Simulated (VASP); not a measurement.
# Zinc-blende AlN: s-like and p-like levels at Γ from a nearest-neighbour tight-binding model

Aluminium nitride normally crystallises in the wurtzite structure. The space group F-43m with two atoms in the cell is its metastable zinc-blende form. Anyone building a band model for this form needs the levels at Γ first: they fix the depth of the valence bands and the energies of the direct transitions. This estimate asks how far free-atom levels, one bond length and one number from diamond can go towards the Kohn–Sham levels.

## Two-level problems at Γ

Take one s and three p orbitals on each atom, orthogonal and coupled only to nearest neighbours. At Γ all Bloch phases are equal. The direction cosines of the four bonds sum to zero, so s and p decouple. The two s sums leave the matrix

$$\begin{pmatrix}\varepsilon_s^a & 4V_{ss}\\ 4V_{ss} & \varepsilon_s^c\end{pmatrix},$$

where $a$ is nitrogen and $c$ aluminium. Each p direction gives a similar matrix with coupling $E_{xx}=\tfrac43V_{pp\sigma}+\tfrac83V_{pp\pi}$. The levels lie at the mean of the two term values, plus and minus $\sqrt{\delta^2+\text{coupling}^2}$, with $\delta$ half their difference.

For equal atoms the s levels are $8|V_{ss}|$ apart. In an empty lattice the upper one belongs to the ⟨111⟩ plane waves, so with $a=4d/\sqrt3$ as the cube edge

$$8|V_{ss}|=\frac{\hbar^2}{2m_0}\,3\left(\frac{2\pi}{a}\right)^2,\qquad |V_{ss}|=\frac{9\pi^2}{64}\,\frac{\hbar^2}{m_0d^2}.$$

Using this value for unlike atoms is an approximation. The matching cannot supply $E_{xx}$, because the empty lattice puts both p levels at the same energy. That coupling is taken from diamond and assumed to scale as $d^{-2}$.

| quantity | symbol | value | unit | origin |
| --- | --- | --- | --- | --- |
| bond length | $d$ | 1.891 | Å | from the cell |
| s level of N | $\varepsilon_s^a$ | −0.6762 | Ha | tabulated LDA level of the free atom (pymatgen's element data) |
| p level of N | $\varepsilon_p^a$ | −0.2663 | Ha | tabulated LDA level of the free atom (pymatgen's element data) |
| s level of Al | $\varepsilon_s^c$ | −0.2869 | Ha | tabulated LDA level of the free atom (pymatgen's element data) |
| p level of Al | $\varepsilon_p^c$ | −0.1025 | Ha | tabulated LDA level of the free atom (pymatgen's element data) |
| bond length of C | $d_0$ | 1.531 | Å | from the cell |
| separation of the threefold conduction and valence levels at Γ in C | $2E_{xx}^0$ | 5.620 | eV | computed [1] |

[1] Computed: VASP 6.6.1, plane waves and PAW, Kohn-Sham DFT, LDA.

Constants: $\hbar^2/2m_0$ = 3.81 eV Å²; $E_h$ = 27.211 eV.

## The s-like levels

The coupling, with $\hbar^2/m_0=2\times3.81$ eV Å², is

$$4|V_{ss}|=4\times\frac{9\pi^2}{64}\times\frac{2\times3.81}{1.891^2}=11.83\ \text{eV}.$$

Half the difference of the term values is

$$\delta_s=\frac{(-0.2869+0.6762)\times27.211}{2}=5.297\ \text{eV},$$

and the separation follows:

$$\Gamma_{1c}-\Gamma_{1v}=2\sqrt{5.297^2+11.83^2}=25.92\ \text{eV}.$$

## The p-like levels

$$E_{xx}=\frac{5.620}{2}\left(\frac{1.531}{1.891}\right)^2=1.842\ \text{eV}$$

$$\delta_p=\frac{(-0.1025+0.2663)\times27.211}{2}=2.229\ \text{eV}$$

$$\Gamma_{15c}-\Gamma_{15v}=2\sqrt{2.229^2+1.842^2}=5.783\ \text{eV}$$

The polarity of the valence top is $\alpha_p=2.229/(5.783/2)=0.77$. The weight on nitrogen is $(1+\alpha_p)/2$, nearly nine tenths.

## Valence width and s-like conduction level

The width runs from the bonding s level to the bonding p level. The difference between the mean p and mean s term values is

$$\frac{(-0.2663-0.1025+0.6762+0.2869)\times27.211}{2}=8.086\ \text{eV},$$

so that

$$W=8.086-\frac{5.783}{2}+\frac{25.92}{2}=18.15\ \text{eV}.$$

The s-like conduction level lies above the valence top by

$$E_0=25.92-18.15=7.770\ \text{eV}.$$

A second estimate of the width ignores the atoms and fills a free-electron sphere with eight electrons per cell. The cube edge is $4\times1.891/\sqrt3=4.367$ Å and the cell volume $4.367^3/4=20.82$ Å³:

$$E_F=3.81\left(\frac{3\pi^2\times8}{20.82}\right)^{2/3}=19.27\ \text{eV}.$$

## Where the errors should lie

**The order of the conduction levels is wrong.** The model puts the p-like conduction level about 2 eV below the s-like one. In zinc-blende AlN the lowest conduction level at Γ is known to be s-like, although the conduction minimum itself lies at X and the gap is indirect. Either the p separation is too small, or $E_0$ is too large, or both.

**The s-s hopping is probably too strong.** The free-electron matching treats both atoms alike, whereas the nitrogen s orbital is deep and compact and should reach its neighbours less well. A reduction of $V_{ss}$ by 10% lowers the s separation by about 2 eV, shared equally between $W$ and $E_0$. A reduction of 30% is plausible.

The limit without hopping shows the same direction. There the width is the nitrogen p–s difference, 0.4099 Ha or about 11 eV. The rest of $W$ comes from $V_{ss}$; the p coupling takes a little off again. The free-electron width, which knows nothing of the deep nitrogen level, should err upwards for the same reason.

**One s-like state is missing.** Under tetrahedral symmetry the eight ⟨111⟩ waves form two s-like and two threefold p-like combinations. The orbital basis has room for only one of these s-like states. In a polar crystal the two mix, and the lower is pushed down. This reduces $E_0$ further, perhaps by 1 or 2 eV.

**The aluminium p level is probably too low.** In the free atom this orbital is weakly bound and wide. In the crystal it overlaps the nitrogen orbitals strongly, and the orthogonal model leaves out the resulting upward push on the antibonding level. Since that level lies mostly on aluminium, most of any rise of its term value passes into the p separation. A 30% error in $E_{xx}$, by contrast, moves the separation by less than 1 eV. The model does not fix the size of the upward push, so the bar allows the separation to be somewhat more than doubled.

## Committed values

The worked values stand, with unequal bars because the expected errors have a direction. They refer to Kohn–Sham levels; measured conduction levels should lie higher than these.

- Separation of the s-like levels: **26 eV**, +2/−8 eV.
- Separation of the p-like levels: **5.8 eV**, +7/−1 eV.
- Valence width, tight binding: **18 eV**, +1/−4 eV.
- Valence width, free electrons: **19 eV**, +1/−5 eV.
- s-like conduction level above the valence top: **7.8 eV**, +2/−5 eV.

## Inside the bars, far from the centres

| quantity | by hand | reference | unit | hand value less reference |
| --- | --- | --- | --- | --- |
| separation of the s-like levels, against the Kohn-Sham bands | 25.92 | 19.06 (a) | eV | +6.86 (+36 %) |
| separation of the p-like levels | 5.783 | 12.32 (a) | eV | −6.54 (−53 %) |
| valence width, tight binding | 18.15 | 14.83 (a) | eV | +3.32 (+22 %) |
| valence width, free electrons | 19.27 | 14.83 (a) | eV | +4.44 (+30 %) |
| s-like conduction level | 7.770 | 4.226 (a) | eV | +3.54 |

(a) Full calculation, as in [1].

All five bars held, but only because they were wide. Every reference value lies far out on the side where the error was expected, and the p separation came within about half an eV of escaping. The committed values should have been moved, not just given lopsided bars. The model also reverses the order of the conduction levels.

For a two-level model the s-s hopping is too strong. Even with equal s term values, the coupling alone would separate the levels by twice 11.83 eV, or about 24 eV, more than the full calculation gives. Within the two-level model, no correction of the atomic s levels can repair that. Weakening $V_{ss}$ by about a third would, and it would lower $W$ and $E_0$ equally, which fits their nearly equal misses. For diamond the same free-electron matching and the full calculation both put the s-like levels about 36 eV apart, so the matching works there and fails for the unlike atoms of AlN. This does not single out weaker hopping as the cause. Mixing with the missing s-like state is also absent in diamond, by symmetry, and a $V_{ss}$ fitted to the separation would absorb its effect.

The missing s-like state was expected to lower $E_0$ by a further 1 or 2 eV. The misses in $E_0$ and $W$ differ by only 0.22 eV, but that neither confirms nor excludes such a lowering. An error in the difference between the mean p and mean s term values shifts $W$ and $E_0$ by equal amounts in opposite directions. If that difference, 8.086 eV, were too large by (2 − 0.22)/2 = 0.89 eV, it would hide a lowering of 2 eV. Diamond, where the two s-like states do not mix, could test the difference, but this needs the free-atom levels of carbon, which are not among the inputs, and the test was not made.

For the p levels, the useful quantity is $W-E_0$, twice the height of the valence top above the midpoint of the s levels. It is 10.38 eV here and 10.60 eV in the full calculation. Had too small an $E_{xx}$ caused the miss, the true valence top would lie about 3 eV lower than estimated. The s midpoint would then have to be too high by about as much. A lowering of the s-like conduction level by 2 eV would supply only 1 eV of this; the rest would have to come from the term values. An error in the upper p level is therefore the likelier reading, but not a proven one. An upward push from overlap would act in this way, but matching the separation through the aluminium term value would take a rise of about 7 eV, too much to call a correction to a free-atom level.

The free-electron width erred upwards as predicted, but the reason given was wrong: a deeper nitrogen s level by itself widens the valence bands. Nor is polarity needed to explain the miss: in diamond, where the atoms are equal, the full calculation also gives a width about a quarter below the free-electron value. What both crystals have and the uniform gas lacks is a lattice potential that opens a gap and pushes the uppermost filled levels down.

## What limits the accuracy

Free-atom levels, a bond length and one number from diamond give the valence width of zinc-blende AlN to about a fifth, and do not give usable conduction levels. This holds for the cell used here, which the full calculation finds to be stretched: relaxed in LDA, the crystal would have a shorter bond and somewhat different levels. Estimate and reference share the same bond length, so the misses do not come from a difference in geometry. The diamond cell is nearly free of stress. The PAW datasets also differ in kind, GW datasets for AlN and a standard one for carbon, and the effect of this on the levels was not tested.

Within the two-level model, the limiting input is $V_{ss}$ for the s separation, $W$ and $E_0$; how much of the error in the s separation and $E_0$ belongs to the missing s-like state instead remains open. The s separation grows roughly as $|V_{ss}|^{0.8}$, and $W$ and $E_0$ each take half of any change. For the p separation the limit is more likely the model itself, which leaves out the overlap between orbitals and the higher atomic states; both matter most for the conduction levels. Better free-atom levels would not mend this: each eV added to the aluminium p level widens the separation by only about 0.8 eV at first, and by nearly 1 eV once the levels are far apart.

Measured cost of this study's runs, whether or not they are used above (VASP, LDA, 2 atoms), on shared hosts:

| run | formula | k-mesh | cutoff | hardware | runs | wall time |
| --- | --- | --- | --- | --- | --- | --- |
| SCF and bands | AlN | 6×6×6 | 450 eV | 4 MPI ranks of AMD EPYC 9R45 (Zen 5) | 1 | 3.6 s |
| cell relaxation | C | 10×10×10 | 520 eV | 4 MPI ranks of Intel Xeon 6975P-C (Granite Rapids) | 2 | 1.8 to 2.8 s each |
| SCF and bands | C | 10×10×10 | 460 eV | 4 MPI ranks of Intel Xeon 6975P-C (Granite Rapids) | 1 | 2.8 s |

[Starting structures of one or more of these runs were taken from the Crystallography Open Database and the Materials Project.]
